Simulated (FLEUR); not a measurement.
# Exchange couplings, a spin-spiral energy and the Curie-Weiss temperature of fcc nickel from two computed spirals

## Problem

Atomistic simulations of a magnet need the exchange couplings between its atoms. A first-principles calculation can supply them through spin spirals: the moments are tilted from a common axis by a fixed cone angle, and their azimuth advances from atom to atom as set by a wave vector $\mathbf q$. For a metal such as nickel the practical question is whether two shells of neighbours are enough.

Face-centred cubic nickel has one atom per primitive cell. Its spiral energies were computed in the local density approximation (LDA) at the measured lattice constant. Starting structures of one or more of the runs came from the Crystallography Open Database.

| quantity | symbol | value | unit | origin |
| --- | --- | --- | --- | --- |
| E(q_A) − E(0) per Ni atom | $\Delta E_A$ | 4.531 | meV | computed [1] |
| E(q_B) − E(0) per Ni atom | $\Delta E_B$ | 7.393 | meV | computed [1] |
| cone angle of the spiral | $\theta$ | 20 | degrees | set in the calculation |

[1] Computed: FLEUR, LDA (VWN), k mesh 12×12×12, smearing 0.08 eV, cone spirals by the force theorem, no spin-orbit coupling.

Constants: $k_B$ = 8.6173×10⁻⁵ eV/K.

The wave vector $\mathbf q_A$ lies on the line Γ–L, $\mathbf q_B$ is the zone-boundary point X, and $\mathbf q_C$ lies on the line Γ–K. Their coordinates are listed with the lattice sums below.

1. Derive the energy of a cone spiral for classical spins with pair exchange.
2. Find the couplings $J_1$ and $J_2$ of the two nearest shells from the energies at $\mathbf q_A$ and $\mathbf q_B$.
3. Predict the energy at $\mathbf q_C$.
4. Derive and evaluate the mean-field Curie-Weiss temperature.
5. Compare the prediction with a direct calculation at $\mathbf q_C$ and judge the two-shell model.

## Energy of a cone spiral

The starting point is the classical Heisenberg energy with unit vectors $\mathbf e_i$,

$$E_{\rm tot}=-\sum_{i\ne j}J_{ij}\,\mathbf e_i\cdot\mathbf e_j .$$

Each pair is counted twice, and $J_{ij}>0$ favours parallel moments. Moments of fixed length coupled only in pairs are the first approximation. For the spiral

$$\mathbf e_i=(\sin\theta\cos\mathbf q\cdot\mathbf R_i,\ \sin\theta\sin\mathbf q\cdot\mathbf R_i,\ \cos\theta)$$

the addition theorem for the cosine gives

$$\mathbf e_i\cdot\mathbf e_j=\cos^2\theta+\sin^2\theta\,\cos\mathbf q\cdot(\mathbf R_i-\mathbf R_j).$$

All atoms are equivalent. With $J(\mathbf q)=\sum_{\mathbf R\ne0}J(\mathbf R)\cos\mathbf q\cdot\mathbf R$, the energy per atom is

$$E(\mathbf q)=-\cos^2\theta\,J(0)-\sin^2\theta\,J(\mathbf q).$$

At $\mathbf q=0$ this is $-J(0)$, so

$$\Delta E(\mathbf q)=E(\mathbf q)-E(0)=\sin^2\theta\,[J(0)-J(\mathbf q)]=\sin^2\theta\sum_nJ_nf_n(\mathbf q),$$

$$f_n(\mathbf q)=\sum_{\mathbf R\in n}[1-\cos\mathbf q\cdot\mathbf R].$$

The second approximation is to stop the sum at $n=2$.

## Lattice sums

With primitive vectors $\mathbf a_1=\tfrac a2(0,1,1)$, $\mathbf a_2=\tfrac a2(1,0,1)$ and $\mathbf a_3=\tfrac a2(1,1,0)$, the first shell is $\pm\mathbf a_1$, $\pm\mathbf a_2$, $\pm\mathbf a_3$, $\pm(\mathbf a_1-\mathbf a_2)$, $\pm(\mathbf a_2-\mathbf a_3)$, $\pm(\mathbf a_3-\mathbf a_1)$. The second is $\pm(\mathbf a_1+\mathbf a_2-\mathbf a_3)$ and its two permutations. A vector with integer coordinates $(n_1,n_2,n_3)$ has the phase $2\pi(q_1n_1+q_2n_2+q_3n_3)$.

In the order just given, taking one vector of each $\pm$ pair, the sums are

$$\begin{aligned}
f_1(\mathbf q_A)&=2\,(0+0+\tfrac32+0+\tfrac32+\tfrac32)=9, & f_2(\mathbf q_A)&=2\,(\tfrac32+\tfrac32+\tfrac32)=9,\\
f_1(\mathbf q_B)&=2\,(0+2+2+2+0+2)=16, & f_2(\mathbf q_B)&=0,\\
f_1(\mathbf q_C)&=2\,(0+\tfrac12+\tfrac12+\tfrac12+\tfrac32+\tfrac12)=7, & f_2(\mathbf q_C)&=2\,(\tfrac32+\tfrac32+0)=6.
\end{aligned}$$

The third shell, needed later to judge the truncation, is summed in the same way.

Lattice sums f_n(q) = Σ over the shell of [1 − cos(q·R)]; q in units of the primitive reciprocal lattice (from the cell):

| point | q | f_1 (12 at 2.49 Å) | f_2 (6 at 3.52 Å) | f_3 (24 at 4.32 Å) |
| --- | --- | --- | --- | --- |
| A | (0, 0, 1/3) | 9.000 | 9.000 | 27.00 |
| B | (0, 1/2, 1/2) | 16.00 | 0 | 32.00 |
| C | (0, 1/6, −1/6) | 7.000 | 6.000 | 26.00 |

## The two couplings

The cone angle enters through

$$\sin^2\theta=\sin^2 20^\circ=0.1170 .$$

The two energies give the linear equations

$$\Delta E_A=\sin^2\theta\,(9J_1+9J_2),\qquad \Delta E_B=\sin^2\theta\,(16J_1+0\,J_2),$$

with determinant

$$D=9.000\times0-9.000\times16.00=-144.0 .$$

Cramer's rule then yields

$$J_1=\frac{4.531\times0-7.393\times9.000}{0.1170\times(-144.0)}\ \text{meV}=3.949\ \text{meV},$$

$$J_2=\frac{7.393\times9.000-4.531\times16.00}{0.1170\times(-144.0)}\ \text{meV}=0.3537\ \text{meV}.$$

At X the second shell is in phase with the central atom, so $J_1$ is fixed by $\Delta E_B$ alone.

## Energy at the third wave vector

$$\Delta E_C=0.1170\times(3.949\times7.000+0.3537\times6.000)\ \text{meV}=3.483\ \text{meV}.$$

Eliminating the couplings shows what this prediction rests on. From $\sin^2\theta\,J_1=\Delta E_B/16$ and $\sin^2\theta\,J_2=\Delta E_A/9-\Delta E_B/16$,

$$\Delta E_C=\tfrac23\,\Delta E_A+\tfrac1{16}\,\Delta E_B .$$

The cone angle has dropped out, and most of the result comes from $\Delta E_A$.

## Curie-Weiss temperature

The terms of the energy that contain one chosen spin are $-2\sum_jJ_{ij}\mathbf e_i\cdot\mathbf e_j$. Mean-field theory replaces each neighbour by its average $m\hat{\mathbf z}$. With an applied field that contributes $-hu$, where $u$ is the cosine of the spin's angle to $\hat{\mathbf z}$, the energy of the spin is $-[2J(0)m+h]u$. Writing $x=[2J(0)m+h]/k_BT$, the classical average for small $x$ is

$$m=\frac{\int_{-1}^{1}u\,e^{xu}\,du}{\int_{-1}^{1}e^{xu}\,du}\simeq\frac{2x/3}{2}=\frac x3 .$$

Solving for $m$ gives

$$m=\frac{h}{3k_B(T-\theta_{CW})},\qquad k_B\theta_{CW}=\tfrac23J(0).$$

With 12 first and 6 second neighbours,

$$J(0)=(12\times3.949+6\times0.3537)\ \text{meV}=49.51\ \text{meV},$$

$$\theta_{CW}=\frac{2\times49.51\times10^{-3}\ \text{eV}}{3\times8.6173\times10^{-5}\ \text{eV/K}}=383\ \text{K}.$$

| step | symbol | value | unit |
| --- | --- | --- | --- |
| sin²θ | $\sin^2\theta$ | 0.1170 | – |
| determinant | $D$ | −144.0 | – |
| nearest-shell coupling | $J_1$ | 3.949 | meV |
| second-shell coupling | $J_2$ | 0.3537 | meV |
| predicted E(q_C) − E(0) | $\Delta E_C$ | 3.483 | meV |
| Curie-Weiss temperature, classical spins | $\theta_{CW}$ | 383 | K |

## What the third spiral shows

| quantity | by hand | reference | unit | hand value less reference |
| --- | --- | --- | --- | --- |
| E(q_C) − E(0) per Ni atom | 3.483 | 4.332 (a) | meV | −0.849 (−19.6 %) |

(a) Full calculation, as in [1].

The reference is a direct calculation at the same level as the two inputs, so the comparison tests the two-shell truncation and not the LDA. The prediction is too low by 0.849 meV, about a fifth.

At a fixed cone angle, the computed energy is a periodic function of $\mathbf q$ with the symmetry of the lattice. A sufficiently long sum over shells can represent any such function. Apart from numerical error, the miss therefore belongs to the omitted shells.

The third shell alone can be tested. If it has a coupling $J_3$, the fit absorbs it by raising $J_1$ by $2J_3$ and $J_2$ by $J_3$. At $\mathbf q_C$ this supplies $7\times2J_3+6J_3=20J_3$, while the true contribution is $26J_3$. The missing $6J_3\sin^2\theta$ has the right sign for positive $J_3$, but closing the gap takes a $J_3$ of roughly 1.2 meV. Spirals computed at the same level on a regular mesh of wave vectors allow a check, because a Fourier inversion of their energies gives the coupling of each shell. It yields a $J_3$ of only about 0.2 meV, enough for about a sixth of the miss.

The same inversion gives about 0.3 meV for the fourth shell, and still more distant shells supply the rest: the miss comes from a long tail of couplings, as expected in a metal. The finite $\mathbf k$ mesh may add a share. To close the gap through $\Delta E_A$ alone, that energy would have to be wrong by roughly 1.3 meV, which is a lot to ask of the mesh.

The miss of a fifth at $\mathbf q_C$ is no bound on the error elsewhere. Longer waves are a harder test. At $\mathbf q_A/2$ both lattice sums are 3, and the two-shell energy is 4.531 / 3 = 1.510 meV. At $\mathbf q_B/3$ the sums are 4 and 3, which gives 0.1170 × (4 × 3.949 + 3 × 0.3537) = 1.972 meV. Both spirals belong to the regular mesh, and both computed energies lie above these values by more than the 0.849 meV found at $\mathbf q_C$, although the energies themselves are smaller. The relative error is therefore clearly larger than a fifth.

Two shells are thus not enough for the spiral energies of nickel, least of all for these long waves. The fitted $J_1$ and $J_2$ are effective numbers, not the couplings of individual pairs. For $J_2$ even the sign differs: the Fourier inversion gives a negative coupling where the fit gives a positive one, so the fit can't tell whether second neighbours favour parallel moments. The sum over all neighbours, $J(0)$, holds up better: the average of $\Delta E(\mathbf q)$ over the whole mesh, divided by $\sin^2\theta$, gives about 50 meV, almost the two-shell value. In this sum the errors of the fitted couplings and the omitted shells nearly cancel, so the truncation hardly changes $\theta_{CW}$.

The measured Curie temperature of nickel lies well above the computed $\theta_{CW}$. Mean-field theory usually overestimates the ordering temperature for given classical couplings, so it doesn't explain the shortfall. The force theorem can: it prescribes the direction of the exchange field, and in a metal with a small exchange splitting the moment tilts less than that field. The energy for a given tilt of the moment is then underestimated. This argument gives the right sign, but its size isn't evaluated here.

## Range of validity

The spiral formula describes small tilts about the ferromagnetic state, which is stable against all three spirals. It needs spin-wave energies well below those of single-electron spin flips. Nickel meets this condition at long wavelengths, but there the two-shell couplings give much too low an energy, and more distant shells are needed; towards the zone boundary spin waves are damped by such flips, and a dynamical susceptibility has to replace fixed pair couplings.

At large cone angles, changes in moment length and higher-order exchange enter. At low temperature quantised spin waves replace classical spins, and near the Curie point critical fluctuations replace mean-field theory. The Curie-Weiss form belongs to temperatures well above ordering, where nickel's moments also fluctuate in length. In very thin films and small particles the missing neighbours change $J(0)$, while alloying changes the band filling, so the couplings must be computed anew.

Wall times in the study that this comes from, which may hold more runs than are used here (FLEUR, Ni, 1 atom, k-mesh 12×12×12), all on 4 MPI ranks of Intel Xeon 6975P-C (Granite Rapids), shared host:

| run | level | q-mesh | wall time |
| --- | --- | --- | --- |
| SCF | LDA, LAPW, spin-polarised | – | 30 s |
| force theorem on a stored density | LDA, LAPW | 6×6×6 | 42 s |

Each time is that of one step. Some steps read the files of earlier runs, which need not all be listed here.
